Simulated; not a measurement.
# PbSe (Clausthalite, Fm-3m) under biaxial strain in the (001) plane

Aim: how do the optical modes of PbSe (Clausthalite, Fm-3m) shift and split under this strain?

Main program and level: unnamed code; DFT PBE, scalar-relativistic, plane waves, PAW; PAW set soft_1.

## 1. Set-up

Symmetry: Fm-3m, No. 225, cubic system. The conventional cell has a = 6.121 Å, b = 6.121 Å, c = 6.121 Å, α = 90.00°, β = 90.00°, γ = 90.00°. Se has 6 Pb at 3.06 Å nearest. Pb has 6 Se at 3.06 Å nearest. Farther neighbours and most contacts between anions are not listed.

## 2. Bringing the structure to rest

The cell and atoms are relaxed, since residual forces and stress would shift the frequencies.

File input.yaml:

```yaml
crystal:
  lattice:
    - [0.0, 3.06065, 3.06065]
    - [3.06065, 0.0, 3.06065]
    - [3.06065, 3.06065, 0.0]
  atoms:
    - { symbol: Se, position: [0.5, 0.5, 0.5] }
    - { symbol: Pb, position: [0.0, 0.0, 0.0] }
kpoints:
  mp_grid: { grid: [10, 10, 10] }
hamiltonian:
  xc: pbe
  pseudopotentials: { kind: paw, paw: { folder: soft_1 } }
scf:
  occupations: { method: gaussian, width: 0.01 }
output:
  forces: true
  stress: true
  eigenvalues: true
relax:
  adjacent_minimum: "off"
  f_tol: 0.005
  max_steps: 80
  cell: { stress_tol: 0.05 }
```

On the command line:

```bash
> dft run input.yaml --threads 4 --pin off --max-ram 10240MiB --backend cpu --events-out ev --progress --plain --runs-dir out
```

Numbers of over 12 decimals in the logs are rounded to 6 here.

Output:

```text
Engine: dft, aarch64-unknown-linux-gnu
Pseudopotentials: kind: paw
Pseudopotential: Se, paw, valence charge 16, recommended cutoff 420 eV (normal), soft_1/Se.paw
Pseudopotential: Pb, paw, valence charge 14, recommended cutoff 420 eV (normal), soft_1/Pb.paw
Functional definition: PBE
  parameter kappa = 0.804
  parameter beta = 0.066725
  exchange = pbe_x(kappa = kappa, mu = beta*pi^2/3)
  correlation = pbe_c(beta = beta)
Crystal: 2 atoms, lattice volume = 57.342 Å³
Basis set: ecut = 420 eV, 1139 PW (Γ), exchange–correlation on 60×60×60 points (8 copies of the dense FFT grid, shifted against one another)
Bands: 19, of which v1, the nominal top of the filled ones, is band 15 counted from 1 (14 counted from 0)
Symmetry: 48 space group operations
Space group: Fm-3m (ITA 225), of the structure as read, at distance tolerance 3.9e-5 Å
k-points: 47 of 1000
Non-local potential: Se, projectors of the file, l = 0: 2, l = 1: 2, l = 2: 3, l = 3: 1
Non-local potential: Pb, projectors of the file, l = 0: 2, l = 1: 2, l = 2: 2, l = 3: 1
PAW form: soft (Blöchl's): semilocal exchange-correlation on the pseudo side does not see the compensation charge
PAW one-centre angular grid: Se, 590 points (default); XC on 64 Gauss nodes
PAW one-centre angular grid: Pb, 590 points (default); XC on 64 Gauss nodes
Initial density: superposition of atomic densities (chi_scale 0.1, normalization cell, long waves kept (reshape's long-wave potential 0.00 eV rms))
Initial wavefunctions: pseudopotential atomic-orbital guess
Functional: x = pbe(κ = 0.804, μ = 0.219515), c = pbe(β = 0.066725)
SCF iter   1: F=—  HF=-17379.120430 eV  |F-HF|=—  |Δ(HF+E_count)|=         —  Δρ=2.12e-2  dr2=4.06e-1  ethr=3.10e-3  ⟨swp⟩=7.2  Hψ=4697  notcnv=0
preconditioner: auto → none  [insulator: Δε(μ)=0.450 eV  Ē_g=15.248 eV  σ=0.010 eV  W_gap=1.00  n_scr=14 (ndim 8)  ℏωp=21.9 eV  f_vac=0.000  D(μ)=0.00/eV (n_scr^D=0)  ε∞_Penn≈3.1]
SCF iter   2: F=—  HF=-17379.050653 eV  |F-HF|=—  |Δ(HF+E_count)|=   6.98e-2  Δρ=1.07e-2  dr2=1.01e-1  ethr=1.35e-3  ⟨swp⟩=2.0  Hψ=1452  notcnv=0
SCF iter   3: F=—  HF=-17379.032021 eV  |F-HF|=—  |Δ(HF+E_count)|=   1.86e-2  Δρ=1.44e-3  dr2=1.03e-3  ethr=3.38e-4  ⟨swp⟩=2.6  Hψ=1314  notcnv=0
SCF iter   4: F=—  HF=-17379.031314 eV  |F-HF|=—  |Δ(HF+E_count)|=   7.07e-4  Δρ=3.86e-4  dr2=2.64e-5  ethr=3.43e-6  ⟨swp⟩=2.2  Hψ=2127  notcnv=0
SCF iter   5: F=—  HF=-17379.031382 eV  |F-HF|=—  |Δ(HF+E_count)|=   6.79e-5  Δρ=1.04e-4  dr2=3.29e-6  ethr=8.80e-8  ⟨swp⟩=2.0  Hψ=1783  notcnv=0
SCF iter   6: F=—  HF=-17379.031385 eV  |F-HF|=—  |Δ(HF+E_count)|=   2.76e-6  Δρ=2.71e-5  dr2=1.47e-7  ethr=1.10e-8  ⟨swp⟩=2.0  Hψ=1598  notcnv=0
SCF iter   7: F=-17379.031386 eV  HF=-17379.031386 eV  |F-HF|=5.56e-9  |Δ(HF+E_count)|=   6.71e-7  Δρ=4.09e-6  dr2=5.71e-9  ethr=3.33e-10  ⟨swp⟩=5.8  Hψ=3847  notcnv=0
SCF 1 converged in 7 iterations: F = -17379.031386 eV  dr2 = 5.71e-9
  greatest PAW one-centre occupation: 1.000 electrons in one spin orbital (limit 2), on the Se atom at site 0 (counted from 0), in its partial waves of l = 2
relax step   1: F+E_penalty+E_count = -17379.03138568 eV  Δ(F+E_penalty+E_count) = +0.000e0 eV  max|allowed force component| = 3.090e-30 eV/Å  Δτ_max = 0.0000 Å  P = +2.434 GPa  Ω = 57.342 Å³  (7 SCF iters, dr2 threshold 1.00e-7 eV, accepted)
Crystal: 2 atoms, lattice volume = 61.386 Å³
Basis set: ecut = 420 eV, 1243 PW (Γ), exchange–correlation on 60×60×60 points (8 copies of the dense FFT grid, shifted against one another)
Initial density: handed on by an earlier stage of this run
Initial wavefunctions: those handed on with the density
iter 1 solved again at ethr=8.52e-6 eV; its pass at ethr=3.10e-3 eV (dr2=2.56e-3 eV) is discarded
SCF iter   1: F=—  HF=-17379.047254 eV  |F-HF|=—  |Δ(HF+E_count)|=         —  Δρ=1.42e-3  dr2=2.32e-3  ethr=8.52e-6  ⟨swp⟩=2.9  Hψ=6544  notcnv=0
preconditioner: auto → none  [insulator: Δε(μ)=0.515 eV  Ē_g=15.088 eV  σ=0.010 eV  W_gap=1.00  n_scr=14 (ndim 8)  ℏωp=21.2 eV  f_vac=0.037  D(μ)=0.00/eV (n_scr^D=0)  ε∞_Penn≈3.0]
SCF iter   2: F=—  HF=-17379.047046 eV  |F-HF|=—  |Δ(HF+E_count)|=   2.09e-4  Δρ=7.84e-4  dr2=5.42e-4  ethr=7.73e-6  ⟨swp⟩=3.0  Hψ=1457  notcnv=0
SCF iter   3: F=—  HF=-17379.047063 eV  |F-HF|=—  |Δ(HF+E_count)|=   1.69e-5  Δρ=3.46e-4  dr2=9.95e-5  ethr=1.81e-6  ⟨swp⟩=2.4  Hψ=1701  notcnv=0
SCF iter   4: F=—  HF=-17379.047095 eV  |F-HF|=—  |Δ(HF+E_count)|=   3.27e-5  Δρ=5.96e-5  dr2=1.74e-6  ethr=3.32e-7  ⟨swp⟩=2.3  Hψ=1484  notcnv=0
SCF iter   5: F=-17379.047097 eV  HF=-17379.047097 eV  |F-HF|=1.62e-7  |Δ(HF+E_count)|=   1.49e-6  Δρ=2.36e-5  dr2=1.70e-7  ethr=6.67e-10  ⟨swp⟩=6.7  Hψ=4627  notcnv=0
SCF 2 converged in 5 iterations: F = -17379.047097 eV  dr2 = 1.70e-7
relax step   2: F+E_penalty+E_count = -17379.04709697 eV  Δ(F+E_penalty+E_count) = -1.571e-2 eV  max|allowed force component| = 1.709e-30 eV/Å  Δτ_max = 0.0000 Å  P = -0.943 GPa  Ω = 61.386 Å³  energy of the carried Pulay correction = -5.029e-4 eV  (5 SCF iters, dr2 threshold 2.00e-7 eV, accepted)
Crystal: 2 atoms, lattice volume = 60.200 Å³
iter 1 solved again at ethr=9.20e-7 eV; its pass at ethr=3.10e-3 eV (dr2=2.76e-4 eV) is discarded
SCF iter   1: F=—  HF=-17379.051094 eV  |F-HF|=—  |Δ(HF+E_count)|=         —  Δρ=3.96e-4  dr2=1.75e-4  ethr=9.20e-7  ⟨swp⟩=3.0  Hψ=6430  notcnv=0
preconditioner: auto → none  [insulator: Δε(μ)=0.441 eV  Ē_g=15.165 eV  σ=0.010 eV  W_gap=1.00  n_scr=14 (ndim 8)  ℏωp=21.4 eV  f_vac=0.026  D(μ)=0.00/eV (n_scr^D=0)  ε∞_Penn≈3.0]
SCF iter   2: F=—  HF=-17379.051069 eV  |F-HF|=—  |Δ(HF+E_count)|=   2.43e-5  Δρ=2.20e-4  dr2=3.80e-5  ethr=5.82e-7  ⟨swp⟩=2.0  Hψ=1251  notcnv=0
SCF iter   3: F=—  HF=-17379.051069 eV  |F-HF|=—  |Δ(HF+E_count)|=   2.15e-7  Δρ=9.15e-5  dr2=6.63e-6  ethr=1.27e-7  ⟨swp⟩=2.2  Hψ=1205  notcnv=0
SCF iter   4: F=-17379.051070 eV  HF=-17379.051070 eV  |F-HF|=4.62e-8  |Δ(HF+E_count)|=   1.01e-6  Δρ=1.43e-5  dr2=1.41e-7  ethr=6.67e-10  ⟨swp⟩=4.8  Hψ=4863  notcnv=0
SCF 3 converged in 4 iterations: F = -17379.051070 eV  dr2 = 1.41e-7
relax step   3: F+E_penalty+E_count = -17379.05107022 eV  Δ(F+E_penalty+E_count) = -3.973e-3 eV  max|allowed force component| = 1.118e-30 eV/Å  Δτ_max = 0.0000 Å  P = -0.077 GPa  Ω = 60.200 Å³  energy of the carried Pulay correction = -3.613e-4 eV  (4 SCF iters, dr2 threshold 2.00e-7 eV, accepted)
[...]
relax step   4: F+E_penalty+E_count = -17379.05110742 eV  Δ(F+E_penalty+E_count) = -3.720e-5 eV  max|allowed force component| = 1.210e-29 eV/Å  Δτ_max = 0.0000 Å  P = +0.002 GPa  Ω = 60.097 Å³  energy of the carried Pulay correction = -3.488e-4 eV  (4 SCF iters, dr2 threshold 1.49e-8 eV, accepted)
Initial wavefunctions: pseudopotential atomic-orbital guess (no wavefunctions were taken with the density)
iter 1 solved again at ethr=5.80e-8 eV; its pass at ethr=3.10e-3 eV (dr2=1.74e-5 eV) is discarded
SCF iter   1: F=—  HF=-17379.044201 eV  |F-HF|=—  |Δ(HF+E_count)|=         —  Δρ=7.42e-4  dr2=1.23e-5  ethr=5.80e-8  ⟨swp⟩=3.2  Hψ=7324  notcnv=0
preconditioner: auto → none  [insulator: Δε(μ)=0.444 eV  Ē_g=15.170 eV  σ=0.010 eV  W_gap=1.00  n_scr=14 (ndim 8)  ℏωp=21.4 eV  f_vac=0.026  D(μ)=0.00/eV (n_scr^D=0)  ε∞_Penn≈3.0]
SCF iter   2: F=—  HF=-17379.049699 eV  |F-HF|=—  |Δ(HF+E_count)|=   5.50e-3  Δρ=3.73e-4  dr2=5.14e-6  ethr=4.09e-8  ⟨swp⟩=2.0  Hψ=1312  notcnv=0
SCF iter   3: F=—  HF=-17379.050880 eV  |F-HF|=—  |Δ(HF+E_count)|=   1.18e-3  Δρ=2.12e-4  dr2=7.35e-7  ethr=1.71e-8  ⟨swp⟩=2.0  Hψ=1128  notcnv=0
SCF iter   4: F=—  HF=-17379.051424 eV  |F-HF|=—  |Δ(HF+E_count)|=   5.43e-4  Δρ=4.98e-5  dr2=5.88e-8  ethr=2.45e-9  ⟨swp⟩=2.0  Hψ=1590  notcnv=0
SCF iter   5: F=—  HF=-17379.051454 eV  |F-HF|=—  |Δ(HF+E_count)|=   3.05e-5  Δρ=6.60e-6  dr2=3.15e-9  ethr=1.96e-10  ⟨swp⟩=2.0  Hψ=1598  notcnv=0
SCF iter   6: F=—  HF=-17379.051455 eV  |F-HF|=—  |Δ(HF+E_count)|=   5.00e-7  Δρ=6.53e-7  dr2=1.02e-10  ethr=1.05e-11  ⟨swp⟩=2.0  Hψ=1087  notcnv=0
SCF iter   7: F=-17379.051455 eV  HF=-17379.051455 eV  |F-HF|=0.00e0  |Δ(HF+E_count)|=   3.10e-9  Δρ=7.77e-8  dr2=7.34e-12  ethr=1.00e-12  ⟨swp⟩=6.2  Hψ=4047  notcnv=0
SCF 5 converged in 7 iterations: F = -17379.051455 eV  dr2 = 7.34e-12
relax step   5: F+E_penalty+E_count = -17379.05145482 eV  Δ(F+E_penalty+E_count) = -3.474e-4 eV  max|allowed force component| = 1.972e-30 eV/Å  Δτ_max = 0.0000 Å  P = +0.001 GPa  Ω = 60.097 Å³  stress off target by 1.08e-3 GPa  SCF on the basis re-selected at this cell (its energy is not comparable with the rows above)  (7 SCF iters)
basis re-selected at this cell: Δ(F+E_penalty+E_count) = -3.474e-4 eV, ΔP = -0.001 GPa vs the last step (what re-selecting the basis moved, of the pressure what is left beyond the Pulay correction that the steps carried, after the strain that the cell walked since its last selection, with what the two solves' SCF thresholds leave and, on support functions, any second-order correction that the steps lacked; it is no m [...]
SCF converged after 7 iterations
Free energy (F): -17379.051455 eV
Harris-Foulkes:  -17379.051455 eV  (|F-HF|=0.00e0)
Internal energy: -17379.051455 eV  (E = F + TS)
E sigma→0 (E₀):  -17379.051455 eV
Fermi energy:    8.398257 eV
--- Per-component energies (eV) ---
  E_band       = -444.837668
  E_kinetic    = 401.652318
  E_local      = -3793.808980  (includes V_loc(G=0)·N_el)
  E_nonlocal   = -49.219472
  E_hartree    = 1839.663660
  E_xc         = -291.493776
  E_vxc        = -228.828523  (∫ρ·V_xc dr)
  E_paw        = -12520.877986  (= ΣΔE_a)
  E_vpaw       = -453.960052  (= ΣTr[D̂ρ^β])
  E_aug_tail   = -0.000369  (compensation charges beyond the density's cutoff)
  E_ewald      = -2964.966850
  E_smearing   = -0.000000  (= −TS)
  E_closure    = 0.000000  (closes the sum)
  Σ components = -17379.051455   (vs F -17379.051455, Δ=0.00e0)
--- Forces (eV/Å), atoms counted from 1 ---
  atom   1  Se    -0.00000000     0.00000000    -0.00000000
  atom   2  Pb    -0.00000000     0.00000000    -0.00000000
  max |Σ_I F_I| component: 2.89e-29 eV/Å
--- Stress (GPa, compression-positive) ---
        0.001085      -0.000000      -0.000000
       -0.000000       0.001085      -0.000000
       -0.000000      -0.000000       0.001085
  P = ⅓ Tr σ = 0.0011 GPa (0.011 kbar)
--- Band table (eV; the first three rows and the last of 47) ---
  k-point 0: bands = [... 11 lower, 1.8349, 6.5435, 6.5435, 6.5435, 12.8218, 12.8218, 12.8218, 14.8357]
  k-point 1: bands = [... 11 lower, 1.6164, 6.5677, 6.5677, 6.6934, 12.1117, 12.3991, 12.3991, 14.6866]
  k-point 2: bands = [... 11 lower, 1.0734, 6.6397, 6.6397, 7.0451, 10.9378, 11.5711, 11.5711, 14.6621]
  k-point 46: bands = [... 11 lower, 0.4044, 4.0911, 4.5864, 7.1670, 10.5627, 12.8439, 13.4075, 15.0875]
--- Relaxed structure (4 steps of the walk, 4 accepted, 1 SCFs on fresh bases) ---
  F+E_penalty+E_count = -17379.05145482 eV   max|allowed force component| = 1.972e-30 eV/Å   (the final SCF, on the basis selected at the relaxed cell)
  cell:  # Å, volume = 60.0966 Å³
    - [0, 3.108899, 3.108899]
    - [3.108899, 0, 3.108899]
    - [3.108899, 3.108899, 0]
  atoms:
    - { symbol: Se, position: [0.500000, 0.500000, 0.500000] }
    - { symbol: Pb, position: [0, 0, 0] }
```

Wall time 3.5 s (4 threads of Arm Neoverse V2, shared host); peak memory 0.39 GiB; 12 s of CPU time.

Relaxation path:

| step | energy less that of the first step (eV) | largest force component (eV/Å) | pressure (GPa) | volume (Å³) |
| --- | --- | --- | --- | --- |
| 1 | 0.0000 | 0.0000 | 2.43 | 57.34 |
| 2 | -0.0157 | 0.0000 | -0.94 | 61.39 |
| 3 | -0.0197 | 0.0000 | -0.08 | 60.20 |
| 4 | -0.0197 | 0.0000 | 0.00 | 60.10 |
| 5* | -0.0201 | 0.0000 | 0.00 | 60.10 |

Relaxation steps marked * repeat the geometry before them on a plane-wave basis chosen anew for their cell, so energy and pressure can jump there.

The run keeps the 48 symmetry operations that it works with, so distortions that break them were not tested.

| conventional cell, symmetrised | before | after | change |
| --- | --- | --- | --- |
| a (Å) | 6.121 | 6.218 | +1.6 % |
| b (Å) | 6.121 | 6.218 | +1.6 % |
| c (Å) | 6.121 | 6.218 | +1.6 % |
| volume (Å³/atom) | 28.67 | 30.05 | +4.8 % |

Final coordinates:

```cif
data_structure
_symmetry_space_group_name_H-M 'P 1'
_symmetry_Int_Tables_number 1
_cell_length_a 4.3966
_cell_length_b 4.3966
_cell_length_c 4.3966
_cell_angle_alpha 60.000
_cell_angle_beta 60.000
_cell_angle_gamma 60.000
_cell_volume 60.10
loop_
_atom_site_label
_atom_site_type_symbol
_atom_site_fract_x
_atom_site_fract_y
_atom_site_fract_z
_atom_site_occupancy
Se1 Se 0.50000 0.50000 0.50000 1
Pb2 Pb 0.00000 0.00000 0.00000 1
```

Numbers from this step:

- pressure: 0.001085 GPa
- gap on the k-mesh: 0.4403 eV
- volume per atom: 30.05 Å³

In this step the volume went from 28.67 to 30.05 Å³/atom.

## 3. Tight relaxation

A first tight relaxation and response on 12×12×12 k points, not shown, drew a warning on the mesh, so the tight relaxation is repeated on 16×16×16 points.

input.yaml, the sections that differ from step 2:

```yaml
crystal:
  lattice:
    - [0.0, 3.1088987797, 3.1088987797]
    - [3.1088987797, 0.0, 3.1088987797]
    - [3.1088987797, 3.1088987797, 0.0]
  atoms:
    - { symbol: Se, position: [0.5, 0.5, 0.5] }
    - { symbol: Pb, position: [0.0, 0.0, 0.0] }
kpoints:
  mp_grid: { grid: [16, 16, 16] }
scf:
  occupations: { method: fixed }
relax:
  adjacent_minimum: "off"
  f_tol: 0.001
  max_steps: 60
  cell: { stress_tol: 0.01 }
# hamiltonian, output: as in step 2
```

Output:

```text
[...]
Crystal: 2 atoms, lattice volume = 60.097 Å³
Basis set: ecut = 420 eV, 1211 PW (Γ), exchange–correlation on 60×60×60 points (8 copies of the dense FFT grid, shifted against one another)
Bands: 19, of which v1, the nominal top of the filled ones, is band 15 counted from 1 (14 counted from 0)
Symmetry: 48 space group operations
[...]
k-points: 145 of 4096
[...]
k-point 144: bands = [... 11 lower, 0.3597, 4.3288, 4.3288, 7.5077, 10.1402, 13.1277, 13.1277, 15.8628]
--- Relaxed structure (1 steps of the walk, 1 accepted, 1 SCFs on fresh bases) ---
[...]
cell:  # Å, volume = 60.0966 Å³
    - [0.0, 3.1088987797, 3.1088987797]
    - [3.1088987797, 0.0, 3.1088987797]
    - [3.1088987797, 3.1088987797, 0.0]
  atoms:
    - { symbol: Se, position: [0.500000, 0.500000, 0.500000] }
    - { symbol: Pb, position: [0.0, 0.0, 0.0] }
[key lines of the parts left out:]
SCF converged after 6 iterations
Free energy (F): -17379.051282 eV
Fermi energy:    8.178269 eV
P = ⅓ Tr σ = 0.0040 GPa (0.040 kbar)
```

Run time: 4.2 s. Hardware: 4 threads; peak memory 0.46 GiB; 16 s of CPU time.

Little changed from the start: no atom moved by 0.005 Å and no cell edge by 0.1 %.

Numbers from this step:

```yaml
pressure: 0.004049 GPa
gap_on_the_k_mesh: 0.4402 eV
```

The forces vanish by symmetry and the pressure is 0.004 GPa, within the tolerances set. The cell now holds 30.05 Å³/atom.

(Continued in part 2 of 3.)

[Logs are printed without paths, hosts, clocks, repeated set-up lines and the standing remarks that a program may print on its own settings, such as how far it seeks lower states.]

[Hosts, paths, dates, database ids (printed as entryN), source tags and the programs' standing remarks are cut or masked in the printed files.]
